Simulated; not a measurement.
## CsBr with random displacements of 0.04 Å: spectral function in the small cell's zone

Wanted: the spectral function A(k,E) of CsBr with random displacements of 0.04 Å along the parent's path. Spin–orbit coupling is left out of the bands unless a step names it.

Program: an electronic-structure code. Level of theory: DFT, LDA, plane-wave PAW, default files, scalar-relativistic. Results are calculated unless marked as measured.

### Step 1. The structure

The cell holds 16 atoms: 8 Cs and 8 Br. Its edges and angles: a = 8.572 Å, b = 8.572 Å, c = 8.572 Å, α = 90.0°, β = 90.0°, γ = 90.0°. It derives from CsBr. How the cell was made: thermal; rms displacement (Å): 0.04.

### Step 2. Effective bands

The supercell folds the bands of 8 small cells together. Projecting each state on the small cell's wave vectors undoes that and gives the initial-state part of what angle-resolved photoemission maps, without matrix elements.

Input file input.yaml:

```yaml
crystal:
  lattice:
    - [8.572, 0.0, 0.0]
    - [0.0, 8.572, 0.0]
    - [0.0, 0.0, 8.572]
  atoms:
    - { symbol: Cs, position: [0.9978394992, 0.9964320158, 0.9993308836] }
    - { symbol: Cs, position: [0.0011327306, 0.0030606476, 0.5002955624] }
    - { symbol: Cs, position: [0.9985111009, 0.4978857063, 0.0020172122] }
    - { symbol: Cs, position: [0.0044043044, 0.5007348723, 0.4966772625] }
    - { symbol: Cs, position: [0.497418317, 0.0043106461, 0.00054659] }
    - { symbol: Cs, position: [0.495333418, 0.9997745123, 0.4968661277] }
    - { symbol: Cs, position: [0.4983046213, 0.4986852529, 0.998078247] }
    - { symbol: Cs, position: [0.5014908689, 0.4998300387, 0.4984120005] }
    - { symbol: Br, position: [0.2511036141, 0.2522357311, 0.2455734952] }
    - { symbol: Br, position: [0.2493083378, 0.2473577473, 0.7495334988] }
    - { symbol: Br, position: [0.246526149, 0.7500557424, 0.2498979312] }
    - { symbol: Br, position: [0.2491800771, 0.7471767585, 0.7489326151] }
    - { symbol: Br, position: [0.7470598272, 0.2463489028, 0.2506056001] }
    - { symbol: Br, position: [0.7470112763, 0.2531529201, 0.7519305743] }
    - { symbol: Br, position: [0.7446176388, 0.7507331483, 0.2470318414] }
    - { symbol: Br, position: [0.7500890602, 0.7501175499, 0.7446429283] }
kpoints:
  mp_grid: { grid: [4, 4, 4] }
scf:
  occupations: { method: fermi_dirac, width: 0.02 }
  n_extra_bands: 31
hamiltonian:
  xc: lda
  pseudopotentials: { kind: paw }
output:
  forces: true
  stress: true
  dos:
    projected: true
    de: 0.05
    e_range: [-30, 12]
    method: { smearing: { sigma: 0.1, scheme: gaussian } }
  eigenstates:
    kpoints:
      - [0.0, 0.0, 0.0]
      - [0.0, 0.16666667, 0.0]
      - [0.0, 0.33333333, 0.0]
      - [0.0, 0.5, 0.0]
      - [0.0, -0.33333333, 0.0]
      - [0.0, -0.16666667, 0.0]
      # [... 31 more points ...]
      - [0.0, 0.0, 0.33333333]
      - [0.0, 0.0, 0.16666667]
    e_range: [-9.0, 7.0]
    unfold: { supercell_matrix: [[2, 0, 0], [0, 2, 0], [0, 0, 2]] }
```

Started as:

```
> dft run input.yaml --threads 4 --pin off --max-ram 10240MiB --backend cpu --events-out ev --progress --plain --runs-dir out
```

Numbers of over 12 decimals in the logs are rounded to 6 here.

The program printed:

```text
scf.n_extra_bands = 31 over 64 filled bands (N_el = 128.0): the run solves 95 bands
Engine: dft, x86_64-unknown-linux-gnu
Pseudopotentials: kind: paw
Pseudopotential: Cs, paw, valence charge 9, recommended cutoff 420 eV (normal), Cs.paw
Pseudopotential: Br, paw, valence charge 7, recommended cutoff 420 eV (normal), Br.paw
Functional definition: SPW92
  exchange = slater_x
  correlation = pw_c
Crystal: 16 atoms, lattice volume = 629.864 Å³
Basis set: ecut = 420 eV, 12293 PW (Γ)
Bands: 95, of which v1, the nominal top of the filled ones, is band 64 counted from 1 (63 counted from 0)
Symmetry: 1 space group operations
Space group: P1 (ITA 1), of the structure as read, at distance tolerance 8.6e-5 Å
k-points: 36 of 64 (time reversal used)
Non-local potential: Cs, projectors of the file, l = 0: 3, l = 1: 2, l = 2: 2, l = 3: 2
Non-local potential: Br, projectors of the file, l = 0: 2, l = 1: 2, l = 2: 2
PAW form: soft (Blöchl's): semilocal exchange-correlation on the pseudo side does not see the compensation charge
PAW frozen core: Cs, regenerated for the run's functional, and the local potential with it (the file was generated under x = pbe(κ = 0.804, μ = 0.219515), c = pbe(β = 0.066725))
PAW frozen core: Br, regenerated for the run's functional, and the local potential with it (the file was generated under x = pbe(κ = 0.804, μ = 0.219515), c = pbe(β = 0.066725))
PAW one-centre angular grid: Cs, 194 points (default); XC on 64 Gauss nodes
PAW one-centre angular grid: Br, 110 points (default); XC on 64 Gauss nodes
Initial density: superposition of atomic densities (neutral atoms: chi_scale 0, normalization atom), corrected by the library's trained network
Initial wavefunctions: pseudopotential atomic-orbital guess
Functional: x = slater, c = lda
SCF iter   1: F=—  HF=-65618.708228 eV  |F-HF|=—  |Δ(HF+E_count)|=         —  Δρ=3.78e-3  dr2=6.96e-2  ethr=1.77e-3  ⟨swp⟩=13.6  Hψ=22339  notcnv=0  defer=202
preconditioner: auto → Resta (q_TF=auto, 2.092 Å⁻¹)  ε∞=2.9  [insulator: Δε(μ)=4.082 eV  Ē_g=11.471 eV  σ=0.020 eV  W_gap=1.00  n_scr=92 (ndim 8)  ℏωp=15.7 eV  f_vac=0.000  D(μ)=0.00/eV (n_scr^D=0)  ε∞_Penn≈2.9]
SCF iter   2: F=—  HF=-65618.697574 eV  |F-HF|=—  |Δ(HF+E_count)|=   1.07e-2  Δρ=2.10e-3  dr2=2.18e-2  ethr=5.43e-5  ⟨swp⟩=2.3  Hψ=5482  notcnv=0  defer=691
SCF iter   3: F=—  HF=-65618.694546 eV  |F-HF|=—  |Δ(HF+E_count)|=   3.03e-3  Δρ=1.75e-4  dr2=2.02e-4  ethr=1.70e-5  ⟨swp⟩=2.4  Hψ=4373  notcnv=0  defer=795
SCF iter   4: F=—  HF=-65618.694633 eV  |F-HF|=—  |Δ(HF+E_count)|=   8.66e-5  Δρ=4.00e-5  dr2=1.72e-5  ethr=1.58e-7  ⟨swp⟩=2.2  Hψ=4837  notcnv=0  defer=795
SCF iter   5: F=—  HF=-65618.694456 eV  |F-HF|=—  |Δ(HF+E_count)|=   1.77e-4  Δρ=1.19e-5  dr2=8.91e-7  ethr=1.34e-8  ⟨swp⟩=2.0  Hψ=4591  notcnv=0  defer=795
SCF iter   6: F=-65618.694457 eV  HF=-65618.694457 eV  |F-HF|=1.00e-8  |Δ(HF+E_count)|=   1.54e-7  Δρ=2.13e-6  dr2=3.13e-8  ethr=7.81e-11  ⟨swp⟩=20.2  Hψ=22437  notcnv=0
SCF 1 converged in 6 iterations: F = -65618.694457 eV  dr2 = 3.13e-8
  greatest PAW one-centre occupation: 0.928 electrons in one spin orbital (limit 2), on the Cs atom at site 6 (counted from 0), in its partial waves of l = 0
NSCF: frozen V_eff on 39 k-points
SCF converged after 6 iterations
Free energy (F): -65618.694457 eV
Harris-Foulkes:  -65618.694457 eV  (|F-HF|=1.00e-8)
Internal energy: -65618.694457 eV  (E = F + TS)
E sigma→0 (E₀):  -65618.694457 eV
Fermi energy:    4.895855 eV
--- Per-component energies (eV) ---
  E_band       = -493.815624
  E_kinetic    = 2215.472140
  E_local      = -3339.947579  (includes V_loc(G=0)·N_el)
  E_nonlocal   = 833.733864
  E_hartree    = 970.330432
  E_xc         = -3479.604370
  E_vxc        = -1861.373406  (∫ρ·V_xc dr)
  E_paw        = -56508.489411  (= ΣΔE_a)
  E_vpaw       = -282.359760  (= ΣTr[D̂ρ^β])
  E_aug_tail   = -0.000011  (compensation charges beyond the density's cutoff)
  E_ewald      = -6314.006063
  E_core_change = 3.816540  (= ΣΔE_core)
  E_smearing   = -0.000000  (= −TS)
  E_closure    = -0.000000  (closes the sum)
  Σ components = -65618.694457   (vs F -65618.694457, Δ=0.00e0)
--- Forces (eV/Å), atoms counted from 1 ---
  atom   1  Cs    -0.01175786     0.00694173    -0.01117941
  atom   2  Cs    -0.04268250    -0.02269452    -0.00078342
  atom   3  Cs    -0.01791402     0.00999170    -0.03860114
  atom   4  Cs    -0.04797300     0.00487969     0.03246439
  atom   5  Cs     0.01544214    -0.05051755    -0.03277266
  atom   6  Cs     0.03704910    -0.01120208     0.02993806
  atom   7  Cs     0.01013058     0.03797946    -0.00689346
  atom   8  Cs     0.00643198     0.00436847     0.00818856
  atom   9  Br    -0.02898141    -0.01837667     0.03081156
  atom  10  Br    -0.01696395     0.01722230    -0.01477085
  atom  11  Br     0.00641961     0.01040101    -0.00895642
  atom  12  Br    -0.00148066     0.01369041     0.00658079
  atom  13  Br     0.03251177     0.02973259     0.00046103
  atom  14  Br     0.02611988    -0.02734180    -0.02314346
  atom  15  Br     0.03326864    -0.01627052     0.00517231
  atom  16  Br     0.00032077     0.01118430     0.02344616
  max |Σ_I F_I| component: 5.89e-5 eV/Å
--- Stress (GPa, compression-positive) ---
       -1.666315       0.000953       0.000338
        0.000953      -1.665395       0.000902
        0.000338       0.000902      -1.665799
  P = ⅓ Tr σ = -1.6658 GPa (-16.658 kbar)
--- Band table (eV; the first three rows and the last of 36) ---
  k-point 0: bands = [... 60 lower, 2.7996, 2.8048, 2.8066, 2.8071, 6.9361, 7.4976, 7.4979, 7.8047, ... 27 higher]
  k-point 1: bands = [... 60 lower, 2.7648, 2.7678, 2.7753, 2.7792, 7.3407, 7.5981, 7.8528, 7.9916, ... 27 higher]
  k-point 2: bands = [... 60 lower, 2.6939, 2.6979, 2.7225, 2.7337, 7.8724, 7.8972, 8.2817, 8.2878, ... 27 higher]
  k-point 35: bands = [... 60 lower, 2.2753, 2.2864, 2.2919, 2.2973, 9.4300, 9.4535, 9.4552, 9.4627, ... 27 higher]
```

It took 100 s on 4 threads of INTEL XEON PLATINUM 8581C at 2.10GHz (Emerald Rapids), shared host; peak memory 3.1 GiB; 6.4 min of CPU time.

Numbers from this step:

```yaml
free_energy: -65618.6945 eV
fermi_energy: 4.896 eV
symmetry_operations: 1
pressure: -1.666 GPa
gap_on_the_k_mesh: 4.129 eV
zero_of_energy: valence-band maximum
share_of_occupied_states_in_no_projected_shell: 0.0054 of the occupied states in the window
```

A(k,E), total over k along the path and E. Zero: valence-band maximum.

Ten even steps from '_' (0.0 eV⁻¹) to '@' (4.8 eV⁻¹), each cell a mean:
```
____..--__..________..__________**::______--####..____--____
____--..::--::____::--::______==::____________..::______--__
__::--..____::++++==--++::__==--________________________::==
##**__________....____..**##++____________________________..
--______________________..--________________________________
____________________________________________________________
____________________________________________________________
____________________________________________________________
____________________________________________________________
____________________________________________________________
____________________________________________________________
%%##**++**++++======++##%%%%@@##==..________::==**::____--==
____--____..========----______::++%%%%::--%%**::____--%%++==
______::--..________________________::##++..__..::##==..____
____________________________________________________________
____________________________________________________________
____________________________________________________________
____________________________________________________________
____________________________________________________________
____________________________________________________________
____________________________________________________________
@@%%##%%##**==::..--%%%%@@@@@@%%%%##::..::==******==::----::
```
Columns: k along the path (Å⁻¹) from 0 to 5.54 (not evenly spaced); rows upwards: E (eV) from -6.61 to 6.81.

Peaks of A(k,E) at the labelled points: for each region the eleven nearest the zero at most, each over 6 % of that point's highest, and the highest may be left out; weight and spread sum the levels within three half widths or 0.3 eV, so near peaks share levels. Peaks of the spectral function:

| point | weight on | E (eV) | A (1/eV) | weight near the peak | rms spread of levels (eV) |
| --- | --- | --- | --- | --- | --- |
| Γ | total | -6.31 | 18.46 | 2.985 | 0.014 |
| Γ | total | -0.01 | 18.21 | 2.989 | 0.025 |
| Γ | total | 4.13 | 6.445 | 0.996 | 0 |
| Γ | total | 4.69 | 12.73 | 1.994 | 0 |
| X | total | -6.19 | 12.56 | 1.994 | 0.011 |
| X | total | -1.39 | 6.213 | 1 | 0.01 |
| X | total | -0.23 | 12.36 | 1.995 | 0.028 |
| X | total | 5.71 | 6.188 | 0.997 | 0 |
| M | total | -6.11 | 6.102 | 1.004 | 0.016 |
| M | total | -0.59 | 12.72 | 1.99 | 0.001 |
| M | total | -0.01 | 6.285 | 1.005 | 0.033 |
| M | total | 5.01 | 6.327 | 1.995 | 0.137 |
| M | total | 5.27 | 6.516 | 1.995 | 0.137 |
| R | total | -1.23 | 18.94 | 2.985 | 0.007 |

Edge weights, by row:

| state (among the solved points) | E (eV) | k1 | k2 | k3 | weight |
| --- | --- | --- | --- | --- | --- |
| valence top | 0 | 0 | 0 | 0 | 0.661 |
| valence top | 0 | 0.5 | 0 | 0.5 | 0.173 |
| valence top | 0 | 0 | 0.5 | 0.5 | 0.122 |
| valence top | 0 | 0 | 0 | 0.5 | 0.014 |
| conduction bottom | 4.129 | 0 | 0 | 0 | 0.996 |

The DOS has structure finer than the step of the table below, so its rows give means over 1 eV, whole bins alone (the curve runs from -21.6 to 6.91 eV). Peaks (eV: height): total -19.7: 74.5, -12.4: 66.3, -6.8: 72.1, -6.3: 72.4; Cs 5p -6.8: 69.3, -6.3: 71.3; Br 4p -0.8: 44.8, -0.2: 62.3; Br 4s -12.4: 61.8; Cs 6s -12.4: 4.02, -0.9: 2.30, 5.6: 6.40, 6.3: 5.45.

* holds the states left over by the projection beside any projected weight of its own. The DOS by E, zero at the valence-band maximum; means over each step; values in states/eV/cell:

| E (eV) | total | Cs 5p | Br 4p | Br 4s | Cs 6s | Cs 6p* | Cs 5s |
| --- | --- | --- | --- | --- | --- | --- | --- |
| -21 | 0 | 0 | 0 | 0 | 0 | 0 | 0 |
| -20 | 15.7 | 0.00404 | 0.0532 | 0.00209 | 0.460 | 0 | 15.2 |
| -19 | 0.326 | 1.3e-4 | 9.3e-4 | 0 | 0.0163 | 0 | 0.309 |
| -18 | 0 | 0 | 0 | 0 | 0 | 0 | 0 |
| -17 | 0 | 0 | 0 | 0 | 0 | 0 | 0 |
| -16 | 0 | 0 | 0 | 0 | 0 | 0 | 0 |
| -15 | 0 | 0 | 0 | 0 | 0 | 0 | 0 |
| -14 | 0 | 0 | 0 | 0 | 0 | 0 | 0 |
| -13 | 2.41 | 0.0213 | 0.00106 | 2.17 | 0.219 | 0 | 0 |
| -12 | 13.6 | 0.0891 | 0.00670 | 12.7 | 0.740 | 0 | 0 |
| -11 | 0 | 0 | 0 | 0 | 0 | 0 | 0 |
| -10 | 0 | 0 | 0 | 0 | 0 | 0 | 0 |
| -9 | 0 | 0 | 0 | 0 | 0 | 0 | 0 |
| -8 | 0 | 0 | 0 | 0 | 0 | 0 | 0 |
| -7 | 25.6 | 24.6 | 0.633 | 0.146 | 0.176 | 0.0180 | 0 |
| -6 | 22.4 | 22.0 | 0.187 | 0.0548 | 0.130 | 0.0123 | 0 |
| -5 | 0 | 0 | 0 | 0 | 0 | 0 | 0 |
| -4 | 0 | 0 | 0 | 0 | 0 | 0 | 0 |
| -3 | 0 | 0 | 0 | 0 | 0 | 0 | 0 |
| -2 | 0.0153 | 0 | 0.0122 | 0 | 0.00307 | 8.5e-5 | 0 |
| -1 | 25.5 | 0 | 23.3 | 0.0527 | 1.11 | 1.01 | 0 |
| 0 | 22.5 | 0 | 21.8 | 0.0125 | 0.0767 | 0.607 | 0 |
| 1 | 0 | 0 | 0 | 0 | 0 | 0 | 0 |
| 2 | 0 | 0 | 0 | 0 | 0 | 0 | 0 |
| 3 | 0 | 0 | 0 | 0 | 0 | 0 | 0 |
| 4 | 0.101 | 0 | 0.00257 | 0.0218 | 0.0732 | 0.00377 | 0 |
| 5 | 5.92 | 0 | 0.113 | 0.194 | 1.28 | 4.34 | 0 |
| 6 | 22.0 | 0 | 0.511 | 0.419 | 4.25 | 16.8 | 0 |

Sums over each group's atoms; a table of it gives point samples, which can step over narrow peaks. The DOS of the group by E, zero at the valence-band maximum; values in states/eV:

| E (eV) | Cs: Cs 5p | Br: Br 4p | Br: Br 4s | Cs: Cs 6s | Cs: Cs 5s |
| --- | --- | --- | --- | --- | --- |
| -20 | 2.9e-4 | 0.00839 | 2.5e-4 | 0.0661 | 3.65 |
| -18 | 0 | 0 | 0 | 0 | 0 |
| -16 | 0 | 0 | 0 | 0 | 0 |
| -14 | 0 | 0 | 0 | 0 | 0 |
| -12 | 0.00397 | 7.3e-4 | 1.27 | 0.0186 | 0 |
| -10 | 0 | 0 | 0 | 0 | 0 |
| -8 | 0 | 0 | 0 | 0 | 0 |
| -6 | 10.8 | 0.0448 | 0.00761 | 0.0229 | 0 |
| -4 | 0 | 0 | 0 | 0 | 0 |
| -2 | 0 | 0 | 0 | 0 | 0 |
| 0 | 0 | 20.7 | 0.00410 | 0.0239 | 0 |
| 2 | 0 | 0 | 0 | 0 | 0 |
| 4 | 0 | 0 | 0.0170 | 0.0544 | 0 |
| 6 | 0 | 0.347 | 0.284 | 2.91 | 0 |

This run's widths, added to any smearing of the DOS itself: Gaussian 0.15 eV, Lorentzian 0.1 eV plus 0.03 an eV of depth. Intensity against binding energy, zero at the valence-band maximum; values in % of the maximum within 13 eV:

| binding energy (eV) | 21.2 eV | 40.8 eV | 900 eV | 1486.7 eV | 8047.8 eV |
| --- | --- | --- | --- | --- | --- |
| -1 | 0.770 | 0.653 | 0.929 | 0.782 | 0.415 |
| 0 | 35.0 | 28.7 | 41.6 | 34.1 | 14.5 |
| 1 | 44.5 | 36.6 | 53.2 | 43.8 | 19.1 |
| 2 | 1.12 | 0.972 | 1.33 | 1.15 | 0.683 |
| 3 | 0.672 | 0.634 | 0.774 | 0.717 | 0.598 |
| 4 | 0.940 | 0.927 | 1.03 | 0.997 | 0.958 |
| 5 | 2.41 | 2.41 | 2.50 | 2.48 | 2.48 |
| 6 | 35.3 | 35.3 | 35.2 | 35.2 | 35.3 |
| 7 | 42.4 | 42.4 | 42.5 | 42.5 | 42.3 |
| 8 | 2.55 | 2.58 | 2.75 | 2.74 | 2.81 |
| 9 | 0.871 | 0.921 | 1.19 | 1.18 | 1.30 |
| 10 | 0.442 | 0.544 | 1.05 | 1.03 | 1.26 |
| 11 | 0.268 | 0.567 | 1.98 | 1.91 | 2.57 |
| 12 | - | 3.37 | 18.1 | 17.4 | 24.1 |
| 13 | - | 1.57 | 8.23 | 7.91 | 11.0 |
| 14 | - | 0.330 | 1.46 | 1.41 | 1.96 |
| 15 | - | 0.182 | 0.752 | 0.730 | 1.06 |
| 16 | - | 0.141 | 0.642 | 0.628 | 0.977 |
| 17 | - | 0.144 | 0.827 | 0.815 | 1.35 |
| 18 | - | 0.225 | 1.69 | 1.67 | 2.91 |
| 19 | - | 0.883 | 7.96 | 7.89 | 14.0 |
| 20 | - | 2.50 | 23.2 | 23.0 | 41.0 |
| 21 | - | 0.314 | 2.70 | 2.68 | 4.74 |

Maxima picked by a test of local sharpness, so broad peaks and shoulders can be missing; peaks within 0.45 eV of a curve's cut are left out. Valence peaks, by row:

| photon energy (eV) | binding energy (eV) | height (% of the maximum within 13 eV) | main shell | its share (%) |
| --- | --- | --- | --- | --- |
| 21.2 | 6.611 | 100 | Cs 5p | 98.47 |
| 21.2 | 0.8113 | 62.92 | Br 4p | 99.68 |
| 21.2 | 0.2113 | 76.9 | Br 4p | 99.8 |
| 40.8 | 12.36 | 8.85 | Br 4s | 93.93 |
| 40.8 | 6.611 | 100 | Cs 5p | 98.59 |
| 40.8 | 0.8113 | 51.77 | Br 4p | 99.25 |
| 40.8 | 0.2113 | 63.08 | Br 4p | 99.67 |
| 900 | 19.71 | 36.08 | Cs 5s | 99.26 |
| 900 | 12.36 | 48.87 | Br 4s | 98.52 |
| 900 | 6.611 | 100 | Cs 5p | 97.35 |
| 900 | 0.8113 | 75.28 | Br 4p | 98.87 |
| 900 | 0.2113 | 91.41 | Br 4p | 99.63 |
| 1487 | 19.71 | 35.79 | Cs 5s | 99.31 |
| 1487 | 12.36 | 46.91 | Br 4s | 98.47 |
| 1487 | 6.611 | 100 | Cs 5p | 97.71 |
| 1487 | 0.8113 | 61.85 | Br 4p | 98.65 |
| 1487 | 0.2113 | 75 | Br 4p | 99.55 |
| 8048 | 19.71 | 63.83 | Cs 5s | 99.57 |
| 8048 | 12.36 | 65.13 | Br 4s | 98.61 |
| 8048 | 6.611 | 100 | Cs 5p | 98.22 |
| 8048 | 0.8113 | 26.83 | Br 4p | 95.66 |
| 8048 | 0.2113 | 31.81 | Br 4p | 98.75 |

Shapes are the site's partial DOS without matrix elements, which overweights lines from ligand s bands. Table of intensity by emission energy less the core level's binding energy, zero at the valence-band maximum; read off at these points; values in % of the unpolarised maximum:

| emission energy less the core level's binding energy (eV) | Br K-beta valence | Br L3-N1 |
| --- | --- | --- |
| -21.0 | 0.512 | 0.843 |
| -20.0 | 0.596 | 1.08 |
| -19.0 | 0.639 | 1.43 |
| -18.0 | 0.667 | 1.97 |
| -17.0 | 0.724 | 2.90 |
| -16.0 | 0.809 | 4.70 |
| -15.0 | 0.921 | 8.85 |
| -14.0 | 1.07 | 21.8 |
| -13.0 | 1.26 | 71.0 |
| -12.4 | 1.39 | 99.8 |
| -12.0 | 1.50 | 86.9 |
| -11.0 | 1.82 | 28.5 |
| -10.0 | 2.28 | 10.6 |
| -9.0 | 2.99 | 5.47 |
| -8.0 | 4.18 | 3.58 |
| -7.0 | 5.91 | 3.38 |
| -6.0 | 7.36 | 2.52 |
| -5.0 | 9.43 | 1.43 |
| -4.0 | 14.3 | 1.01 |
| -3.0 | 25.4 | 0.803 |
| -2.0 | 51.6 | 0.751 |
| -1.0 | 92.2 | 0.967 |
| -0.5 | 99.9 | 0.919 |
| 0.0 | 89.9 | 0.708 |
| 1.0 | 48.5 | 0.431 |

Sums over each group's atoms; left-over states aren't shared out by site. Site centres, by row:

| group | element | shell | occupied states | centre of occupied part (eV) | centre up to the window's top (eV) |
| --- | --- | --- | --- | --- | --- |
| Cs | Cs | 5s | 15.46 | -19.71 | -19.71 |
| Cs | Cs | 6s | 2.929 | -8.325 | 1.643 |
| Cs | Cs | 5p | 46.76 | -6.535 | -6.535 |
| Br | Br | 4s | 15.18 | -12.26 | -11.5 |
| Br | Br | 4p | 46.01 | -0.6753 | -0.5602 |

Shapes are the site's partial DOS without matrix elements, which overweights lines from ligand s bands. Emission peaks, by row:

| line | energy (eV) | height (%) |
| --- | --- | --- |
| Br K-beta valence | -0.5113 | 100 |
| Br L3-N1 | -12.36 | 100 |

The spectra weight each projected shell by its atomic cross section (Dirac–Hartree–Slater) and angular factor, for linear light with the analyser at 30° from the polarisation. Broadening, on top of any smearing of the DOS itself: a Gaussian of 0.15 eV and a Lorentzian of 0.1 eV plus 0.03 times the binding energy (full widths), Fermi edge at 300 K. Curves are cut 10 eV under the photon energy, above any shell that the free atom's threshold puts out of reach, or at the lower edge of the window: 11.2 eV at 21.2 eV, 21.6 eV at 40.8 eV, 21.6 eV at 900 eV, 21.6 eV at 1486.7 eV and 21.6 eV at 8047.8 eV. A star in tables and legends marks shells that hold the states left over by the projection (0.5 % of the filled ones), a stand-in for orbitals that the files don't project on. Dipole terms alone, which is rough above 3 keV; no background, satellites or final-state effects.

Share of each shell in the spectrum's area (%), by photon energy:

| shell | 21.2 eV | 40.8 eV | 900 eV | 1486.7 eV | 8047.8 eV |
| --- | --- | --- | --- | --- | --- |
| Cs 5s | 0.0 | 2.3 | 14.6 | 15.5 | 27.2 |
| Cs 5p | 57.3 | 58.1 | 37.0 | 39.8 | 39.3 |
| Br 4s | 0.0 | 4.0 | 15.0 | 15.4 | 21.1 |
| Br 4p | 42.7 | 35.4 | 33.1 | 29.1 | 12.0 |

Cross sections used, in Mb an electron:

| shell | 21.2 eV | 40.8 eV | 900 eV | 1486.7 eV | 8047.8 eV |
| --- | --- | --- | --- | --- | --- |
| Cs 5s | - | 0.043 | 0.0030 | 0.0013 | 5.1e-5 |
| Cs 5p | 4.1 | 0.33 | 0.0027 | 0.0011 | 2.8e-5 |
| Br 4s | - | 0.062 | 0.0031 | 0.0013 | 3.9e-5 |
| Br 4p | 3.2 | 0.20 | 0.0024 | 8.7e-4 | 9.9e-6 |

(Part 1 of 2 ends here.)

[Logs are printed without paths, hosts, clocks, repeated set-up lines and the standing remarks that a program may print on its own settings, such as how far it seeks lower states.]

[Hosts, paths, dates, database ids (printed as entryN), source tags and the programs' standing remarks are cut or masked in the printed files.]

[Maps of the electrostatic potential energy from the program leave out the sawtooth potential of an applied field or a dipole correction, so their vacuum need not be flat; work functions include it.]
